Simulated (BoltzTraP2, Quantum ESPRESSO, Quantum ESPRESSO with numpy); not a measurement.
# Strain and the band edges of K2Te, part 3 of 3

Wanted: volume and shear deformation potentials of K2Te, with elastic constants from the same runs. The cell was relaxed beforehand at this level; its volume lies 9.9 % under that of the starting entry.

Quantum ESPRESSO 7.5; DFT LDA, scalar-relativistic, plane waves, GBRV ultrasoft pseudopotentials.

So far. Step 10 (Ground state of the strained cell: along z, -1 %): The run ends at a pressure of -0.15 GPa.

The database entry behind the starting cell differs from later determinations by our own check (0.1 to 0.3 % short, probably kX units), so it need not match the best structure at ambient conditions.

## Step 15: Strained cell: shear along [111], -1 %

bands.in

```
&control
  verbosity = 'high'
   calculation = 'bands'
   prefix = 'x'
   outdir = './tmp'
   pseudo_dir = './pseudo'
/
&system
  nbnd = 18
   ibrav = 0
   nat = 3
   ntyp = 2
   ecutwfc = 40.0
   ecutrho = 240.0
   occupations = 'fixed'
/
&electrons
  diago_full_acc = .true.
  diago_thr_init = 1.0d-9
   conv_thr = 1.0d-10
   mixing_beta = 0.7
   electron_maxstep = 100
/
ATOMIC_SPECIES
 K      39.0983  K.upf
 Te    127.6000  Te.upf
CELL_PARAMETERS angstrom
    -0.078734445    3.897355006    3.897355006
     3.897355006   -0.078734445    3.897355006
     3.897355006    3.897355006   -0.078734445
ATOMIC_POSITIONS crystal
 K      0.252701018   0.252701018   0.252701018
 K      0.747298982   0.747298982   0.747298982
 Te     0.000000000   0.000000000   0.000000000
K_POINTS crystal
 7
   0.000000000  0.000000000  0.000000000 1
   0.000000000 -0.365011137  0.365011137 1
  -0.365011137  0.000000000  0.365011137 1
  -0.365011137  0.365011137  0.000000000 1
  -0.365011137  0.269977726 -0.365011137 1
  -0.365011137 -0.365011137  0.269977726 1
   0.269977726 -0.365011137 -0.365011137 1
```

Run with:

```console
$ OMP_NUM_THREADS=1 mpirun -n 4 pw.x -nk 4 -in bands.in > bands.out
```

What it wrote:

```text
[banner, memory and clock lines left out]
Program PWSCF v.7.5

     Atomic positions and unit cell read from directory:
     ./tmp/x.save/

     Message from routine setup:
     using ibrav=0 with symmetry is DISCOURAGED, use correct ibrav instead

     G-vector sticks info

     bravais-lattice index     =            0
     lattice parameter (alat)  =      10.4167  a.u.
     unit-cell volume          =     823.1893 (a.u.)^3
     number of atoms/cell      =            3
     number of atomic types    =            2
     number of electrons       =        24.00
[...]
-26.7360 -26.7312 -10.6417 -10.5493 -10.5357 -10.3820 -10.3792 -10.3323
[...]
8.2892   8.8302

          k = 0.5060-0.0000-0.5060 (  3506 PWs)   bands (ev):

[...]
8.2892   8.8302

          k = 0.5060-0.5060 0.0000 (  3506 PWs)   bands (ev):

[...]
8.2892   8.8302

     [... levels at further points cut ...]
          k =-0.6964 0.1839 0.1839 (  3505 PWs)   bands (ev):

   -26.7364 -26.7309 -10.6394 -10.5490 -10.5397 -10.3867 -10.3750 -10.3325
    -6.1948   1.5910   1.9297   2.2405   5.5739   6.9321   7.9606   8.1495
     8.2749   8.8898

     XML data file, pseudopotentials, collected wavefunctions
```

The job ended after 3.8 s (4 MPI ranks of Arm Neoverse V2, shared host; peak memory 0.21 GiB; 15 s of CPU time).

From the highest filled level of the list; bands 1 to 12 are filled. Levels at the listed points:

| k1 | k2 | k3 | band 10 (eV) | band 11 (eV) | band 12 (eV) | band 13 (eV) | band 14 (eV) | band 15 (eV) |
| --- | --- | --- | --- | --- | --- | --- | --- | --- |
| 0 | 0 | 0 | -0.162 | -0.162 | -0.0927 | 2.159 | 4.824 | 4.824 |
| 0 | -0.365 | 0.365 | -0.7013 | -0.3797 | 0 | 3.275 | 4.626 | 5.787 |
| -0.365 | 0 | 0.365 | -0.7013 | -0.3797 | 0 | 3.275 | 4.626 | 5.787 |
| -0.365 | 0.365 | 0 | -0.7013 | -0.3797 | 0 | 3.275 | 4.626 | 5.787 |
| -0.365 | 0.27 | -0.365 | -0.6945 | -0.3558 | -0.045 | 3.288 | 4.647 | 5.675 |
| -0.365 | -0.365 | 0.27 | -0.6945 | -0.3558 | -0.045 | 3.288 | 4.647 | 5.675 |
| 0.27 | -0.365 | -0.365 | -0.6945 | -0.3558 | -0.045 | 3.288 | 4.647 | 5.675 |

## Step 16: Deformation potentials

Levels of different cells share no zero. Differences between bands need none; single edges are taken against the potential at the nuclei and a deep semicore band.

This step: DFT LDA, scalar-relativistic, plane waves, GBRV ultrasoft pseudopotentials (Quantum ESPRESSO with numpy post-processing).

This step gave:

```
bulk modulus                            : 17.7 GPa
conduction volume potential             : -0.496 eV, from the deepest semicore band
valence volume potential                : 1.637 eV, from the deepest semicore band
C11                                     : 27.6 GPa
C12                                     : 12.6 GPa
C44                                     : 7.4 GPa
effective acoustic potentials           : 0.5 eV, electrons, as the scattering model takes them: the volume part, with a shear part where a uniaxial potential or b and d were obtained; below cubic symmetry the r.m.s. over the strain directions that were run, each counted once
volume deformation potential of the gap : -2.133 eV, dE_gap/dlnV
pressure coefficient of the gap         : 120.7 meV/GPa
```

Central differences at +-0.01; hydro per unit volume strain; trig: xy = yz = xz; mean over a degenerate set; potential at the nuclei: smooth potential under a Gaussian of 0.2 Å, mean over atoms; neither reference gives absolute potentials. Deformation, by row:

| strain | band | point | kx (Å⁻¹) | ky (Å⁻¹) | kz (Å⁻¹) | dE/d(strain), from the electrostatic potential at the nuclei (eV) | the same from the deepest semicore band (eV) | lowest branch less the mean (eV) | highest branch less the mean (eV) |
| --- | --- | --- | --- | --- | --- | --- | --- | --- | --- |
| hydro | conduction | Γ | 0 | 0 | 0 | -0.542 | -0.496 | - | - |
| hydro | valence | Γ-K 0.97 | 0 | 0.583 | -0.583 | 1.591 | 1.637 | - | - |
| zz | conduction | Γ | 0 | 0 | 0 | -0.543 | -0.497 | - | - |
| zz | valence | Γ-K 0.97 | 0 | 0.583 | -0.583 | 1.013 | 1.059 | - | - |
| zz | valence | Γ-K 0.97 | 0.583 | -0.583 | 0 | 2.745 | 2.791 | - | - |
| trig | conduction | Γ | 0 | 0 | 0 | -0.018 | -0.018 | - | - |
| trig | valence | Γ-K 0.97 | 0 | 0.583 | -0.583 | -2.244 | -2.244 | - | - |
| trig | valence | Γ-K 0.97 | -0.583 | 0 | -0.583 | 2.218 | 2.218 | - | - |

One per cent more volume, by uniform scaling, moves the gap of 2.19 eV by -21 meV.

## Step 17: Summary of results

| Item | Value |
| --- | --- |
| bulk modulus | 17.7 GPa |
| conduction volume potential | -0.496 eV, from the deepest semicore band |
| valence volume potential | 1.637 eV, from the deepest semicore band |
| C11 | 27.6 GPa |
| C12 | 12.6 GPa |
| C44 | 7.4 GPa |
| effective acoustic potentials | 0.5 eV, electrons, as the scattering model takes them: the volume part, with a shear part where a uniaxial potential or b and d were obtained; below cubic symmetry the r.m.s. over the strain directions that were run, each counted once |
| volume deformation potential of the gap | -2.133 eV, dE_gap/dlnV |
| pressure coefficient of the gap | 120.7 meV/GPa |

**Reading.** The gap changes by -2.13 eV per unit of uniform volume strain, and by 121 meV per GPa of hydrostatic pressure. Uniform shrinking of the cell opens the gap. Differences between bands need no reference. Shifts of a single edge depend on the reference, and neither one used here is absolute. Spin–orbit coupling is left out, which can shift and split bands of the heavier elements. A valley off the symmetry points is so flat that its masses mean little at room temperature.

[Launcher and loader lines and one remark on files are left out of these logs.]

[Logs are printed without paths, hosts, clocks, repeated set-up lines and the standing remarks that a program may print on its own settings, such as how far it seeks lower states.]

[Hosts, paths, dates, database ids (printed as entryN), source tags and the programs' standing remarks are cut or masked in the printed files.]
